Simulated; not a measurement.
**TiO2 (model structure): what the settings do to the optical spectrum**

How far do the settings move the optical read-outs of TiO2 (model structure)? The cell was made here by substitution or stacking, whether or not such a phase is known. The cell given below was relaxed beforehand with the program.

Calculated with an electronic-structure code; DFT, PBE, plane-wave PAW, default files, scalar-relativistic, independent-particle optical response without local fields.

Report form: the programs' logs are mostly left out.

## 1. The starting structure

The cell holds 3 atoms: 1 Ti and 2 O. Its edges and angles: a = 2.989 Å, b = 2.989 Å, c = 28.414 Å, α = 90.0°, β = 90.0°, γ = 120.0°. All S replaced by O in a single layer of TiS2. Vacuum lies along c.

Coordinates:

```cif
data_structure
_symmetry_space_group_name_H-M 'P 1'
_symmetry_Int_Tables_number 1
_cell_length_a 2.9892
_cell_length_b 2.9892
_cell_length_c 28.4145
_cell_angle_alpha 90.000
_cell_angle_beta 90.000
_cell_angle_gamma 120.000
_cell_volume 219.88
loop_
_atom_site_label
_atom_site_type_symbol
_atom_site_fract_x
_atom_site_fract_y
_atom_site_fract_z
_atom_site_occupancy
Ti1 Ti 0.00000 0.00000 0.33165 1
O2 O 0.33333 0.66667 0.29769 1
O3 O 0.66667 0.33333 0.36562 1
```

## 2. Spectrum

With the density converged, the vertical transitions are summed over the zone.

input.yaml reads:

```yaml
crystal:
  lattice:
    - [2.9891944467, 0.0, 0.0]
    - [-1.4945972233, 2.5887183277, 0.0]
    - [0.0, 0.0, 28.4144892136]
  atoms:
    - { symbol: Ti, position: [0.0, 0.0, 0.3316529792] }
    - { symbol: O, position: [0.3333333333, 0.6666666667, 0.2976892038] }
    - { symbol: O, position: [0.6666666667, 0.3333333333, 0.3656167546] }
  periodic: [true, true, false]
kpoints:
  mp_grid: { grid: [10, 10, 1] }
scf:
  occupations: { method: fixed }
hamiltonian:
  xc: pbe
  pseudopotentials: { kind: paw }
output:
  optics:
    e_range: [0, 20]
    de: 0.05
    sigma: 0.1
    nscf_kmesh: { grid: [18, 18, 1] }
    bands: { spectra_wanted_up_to: 20 }
```

Run with:

```console
dft run input.yaml --threads 4 --pin off --max-ram 8192MiB --backend cpu --events-out ev --progress --plain --runs-dir out
```

The job ended after 18 s (4 threads of Intel Xeon 6975P-C (Granite Rapids), shared host; peak memory 1.1 GiB).

Numbers from this step:

```
static polarisability along x                         : 2.303 Å
onset (0.5 % absorbance, or the direct gap if higher) : 2.891 eV
strongest absorbance peak                             : 7.161 eV
peak absorbance                                       : 18.14 %
least direct gap on the mesh                          : 2.891 eV
bands summed                                          : 61
spectra valid up to                                   : 26.72 eV
program's estimate of the k-sum error in Im epsilon   : 0.09 %
electrons in the f-sum                                : 13.24
```

The absorbance of the free sheet, E ∥ x or y has structure finer than the step of the table below, so its rows give means over 0.5 eV, whole bins alone (the curve runs from 0 to 20 eV). Peaks (eV: height): 3.70: 7.12, 4.40: 12.9, 5.50: 9.51, 6.05: 16.6, 7.15: 18.1, 7.95: 15.8, 9.75: 8.50.

Absorbance of the free sheet, E ∥ x or y against photon energy; means over each step:

| photon energy (eV) | absorbance of the free sheet, E ∥ x or y (%) |
| --- | --- |
| 2.0 | 0 |
| 2.5 | 0.00472 |
| 3.0 | 2.66 |
| 3.5 | 6.04 |
| 4.0 | 5.63 |
| 4.5 | 10.1 |
| 5.0 | 6.99 |
| 5.5 | 6.93 |
| 6.0 | 10.8 |
| 6.5 | 13.0 |
| 7.0 | 16.4 |
| 7.5 | 10.8 |
| 8.0 | 10.9 |
| 8.5 | 4.57 |
| 9.0 | 4.29 |
| 9.5 | 4.45 |
| 10.0 | 3.73 |
| 10.5 | 1.14 |
| 11.0 | 0.971 |
| 11.5 | 1.09 |
| 12.0 | 1.22 |
| 12.5 | 1.41 |
| 13.0 | 1.70 |
| 13.5 | 2.15 |
| 14.0 | 2.54 |
| 14.5 | 3.02 |
| 15.0 | 3.88 |
| 15.5 | 3.95 |
| 16.0 | 4.23 |
| 16.5 | 4.74 |
| 17.0 | 4.37 |
| 17.5 | 5.28 |
| 18.0 | 5.53 |
| 18.5 | 5.25 |
| 19.0 | 6.31 |
| 19.5 | 5.09 |

## 3. Scissors of 0.8 eV

The gap is opened by hand; the transitions move up and the static response falls.

input.yaml: that of step 2 with these lines changed.

```diff
@@ -22,2 +22,3 @@
     sigma: 0.1
+    scissors: 0.8
     nscf_kmesh: { grid: [18, 18, 1] }
```

The job ended after 15 s (4 threads; peak memory 1.1 GiB).

Read-outs, printed or worked out from the files:

| Property | Result |
| --- | --- |
| static polarisability along x | 2.013 Å |
| onset (0.5 % absorbance, or the direct gap if higher) | 3.691 eV |
| strongest absorbance peak | 7.960 eV |
| peak absorbance | 19.71 % |
| least direct gap on the mesh | 3.691 eV |
| bands summed | 58 |
| spectra valid up to | 26.35 eV |
| electrons in the f-sum | 13.07 |

The absorbance of the free sheet has structure finer than the step of the table below, so its rows give means over 0.5 eV, whole bins alone (the curve runs from 0 to 20 eV). Peaks (eV: height): base run 3.70: 7.12, 4.40: 12.9, 5.50: 9.51, 6.05: 16.6, 7.15: 18.1, 7.95: 15.8, 9.75: 8.50; scissors of 0.8 eV 4.50: 8.52, 5.20: 14.8, 6.30: 10.7, 6.85: 18.3, 7.95: 19.7, 8.75: 17.1, 10.55: 9.13.

The runs together. Table of absorbance of the free sheet by photon energy; means over each step:

| photon energy (eV) | base run (%) | scissors of 0.8 eV (%) |
| --- | --- | --- |
| 2.0 | 0 | 0 |
| 2.5 | 0.00472 | 0 |
| 3.0 | 2.66 | 0 |
| 3.5 | 6.04 | 0.546 |
| 4.0 | 5.63 | 5.54 |
| 4.5 | 10.1 | 7.10 |
| 5.0 | 6.99 | 9.66 |
| 5.5 | 6.93 | 9.20 |
| 6.0 | 10.8 | 7.82 |
| 6.5 | 13.0 | 7.47 |
| 7.0 | 16.4 | 15.1 |
| 7.5 | 10.8 | 15.2 |
| 8.0 | 10.9 | 17.4 |
| 8.5 | 4.57 | 11.1 |
| 9.0 | 4.29 | 8.42 |
| 9.5 | 4.45 | 5.58 |
| 10.0 | 3.73 | 3.68 |
| 10.5 | 1.14 | 5.81 |
| 11.0 | 0.971 | 2.22 |
| 11.5 | 1.09 | 0.945 |
| 12.0 | 1.22 | 1.17 |
| 12.5 | 1.41 | 1.19 |
| 13.0 | 1.70 | 1.35 |
| 13.5 | 2.15 | 1.64 |
| 14.0 | 2.54 | 1.93 |
| 14.5 | 3.02 | 2.47 |
| 15.0 | 3.88 | 2.86 |
| 15.5 | 3.95 | 3.57 |
| 16.0 | 4.23 | 4.11 |
| 16.5 | 4.74 | 4.29 |
| 17.0 | 4.37 | 4.52 |
| 17.5 | 5.28 | 4.89 |
| 18.0 | 5.53 | 4.97 |
| 18.5 | 5.25 | 5.60 |
| 19.0 | 6.31 | 5.72 |
| 19.5 | 5.09 | 5.86 |

The static polarisability goes from 2.30 to 2.01 Å, the least direct gap goes from 2.89 to 3.69 eV, the onset goes from 2.89 to 3.69 eV and the strongest peak goes from 7.16 to 7.96 eV, at about the same cost.

## 4. Functional PBEsol

Another local or semilocal functional on the same cell shows how much of the result is the choice of functional.

This step: DFT, PBEsol, plane-wave PAW, default files, scalar-relativistic, independent-particle optical response without local fields.

input.yaml: that of step 3 with these lines changed.

```diff
@@ -15,3 +15,3 @@
 hamiltonian:
-  xc: pbe
+  xc: pbesol
   pseudopotentials: { kind: paw }
@@ -22,3 +22,2 @@
     sigma: 0.1
-    scissors: 0.8
     nscf_kmesh: { grid: [18, 18, 1] }
```

Wall time 14 s (4 threads); peak memory 1.1 GiB; 48 s of CPU time.

Numbers from this step:

| Item | Value |
| --- | --- |
| static polarisability along x | 2.334 Å |
| onset (0.5 % absorbance, or the direct gap if higher) | 2.865 eV |
| strongest absorbance peak | 7.213 eV |
| peak absorbance | 17.94 % |
| least direct gap on the mesh | 2.865 eV |
| bands summed | 61 |
| spectra valid up to | 26.75 eV |
| program's estimate of the k-sum error in Im epsilon | 0.08 % |
| electrons in the f-sum | 13.31 |

The absorbance of the free sheet has structure finer than the step of the table below, so its rows give means over 0.5 eV, whole bins alone (the curve runs from 0 to 20 eV). Peaks (eV: height): base run 3.70: 7.12, 4.40: 12.9, 5.50: 9.51, 6.05: 16.6, 7.15: 18.1, 7.95: 15.8, 9.75: 8.50; functional PBEsol 4.40: 13.0, 5.50: 9.44, 6.10: 16.5, 7.20: 17.9, 8.05: 16.1, 9.80: 8.48, 18.95: 7.19.

The runs together. The absorbance of the free sheet by photon energy; means over each step:

| photon energy (eV) | base run (%) | functional PBEsol (%) |
| --- | --- | --- |
| 2.0 | 0 | 0 |
| 2.5 | 0.00472 | 0.0113 |
| 3.0 | 2.66 | 2.92 |
| 3.5 | 6.04 | 6.10 |
| 4.0 | 5.63 | 5.77 |
| 4.5 | 10.1 | 10.2 |
| 5.0 | 6.99 | 7.00 |
| 5.5 | 6.93 | 6.96 |
| 6.0 | 10.8 | 10.3 |
| 6.5 | 13.0 | 13.0 |
| 7.0 | 16.4 | 15.9 |
| 7.5 | 10.8 | 11.6 |
| 8.0 | 10.9 | 11.4 |
| 8.5 | 4.57 | 4.38 |
| 9.0 | 4.29 | 4.73 |
| 9.5 | 4.45 | 3.73 |
| 10.0 | 3.73 | 4.82 |
| 10.5 | 1.14 | 1.40 |
| 11.0 | 0.971 | 1.02 |
| 11.5 | 1.09 | 1.11 |
| 12.0 | 1.22 | 1.25 |
| 12.5 | 1.41 | 1.41 |
| 13.0 | 1.70 | 1.72 |
| 13.5 | 2.15 | 2.17 |
| 14.0 | 2.54 | 2.64 |
| 14.5 | 3.02 | 3.24 |
| 15.0 | 3.88 | 4.01 |
| 15.5 | 3.95 | 4.07 |
| 16.0 | 4.23 | 4.30 |
| 16.5 | 4.74 | 4.79 |
| 17.0 | 4.37 | 4.57 |
| 17.5 | 5.28 | 5.31 |
| 18.0 | 5.53 | 5.64 |
| 18.5 | 5.25 | 5.17 |
| 19.0 | 6.31 | 6.36 |
| 19.5 | 5.09 | 5.64 |

The static polarisability goes from 2.30 to 2.33 Å, the least direct gap goes from 2.89 to 2.87 eV, the onset goes from 2.89 to 2.87 eV and the strongest peak goes from 7.16 to 7.21 eV, in 75 % of the base run's time.

## 5. The ladder

Times are for 4 threads of Intel Xeon 6975P-C (Granite Rapids), shared host. Results by setting:

| no. | run | static polarisability along x (Å) | onset (0.5 % absorbance, or the direct gap if higher) (eV) | strongest absorbance peak (eV) | time | memory (GiB) |
| --- | --- | --- | --- | --- | --- | --- |
| 1 | spectrum | 2.303 | 2.891 | 7.161 | 18 s | 1.1 |
| 2 | scissors of 0.8 eV | 2.013 | 3.691 | 7.960 | 15 s | 1.1 |
| 3 | functional PBEsol | 2.334 | 2.865 | 7.213 | 14 s | 1.1 |

## 6. Outcome

```
static polarisability along x                         : 2.30 Å
onset (0.5 % absorbance, or the direct gap if higher) : 2.89 eV
strongest absorbance peak                             : 7.16 eV
peak absorbance                                       : 18.1 %
```

In words: The static polarisability moves most in “scissors of 0.8 eV” (-13 %) and “functional PBEsol” (+1 %). Lines 0.1 eV wide carry a tail of absorption under the direct gap, past the threshold already at 2.82 eV. Across the runs of step 5 the static polarisability along x runs from 2.01 Å (scissors of 0.8 eV) to 2.33 Å (functional PBEsol). Excitons and phonon-assisted transitions are missing, and so are local fields; PBE gaps are as a rule too small, which pulls the onset down and the polarisability up. In the base run ε includes the program's bounded estimate of what the bands above those summed add. In the base run the cell is 28.4 Å high, and the in-plane polarisability is (ε − 1) times that height over 4π; a run in another cell uses its own height.

[Logs are printed without paths, hosts, clocks, repeated set-up lines and the standing remarks that a program may print on its own settings, such as how far it seeks lower states.]

[Hosts, paths, dates, database ids (printed as entryN), source tags and the programs' standing remarks are cut or masked in the printed files.]
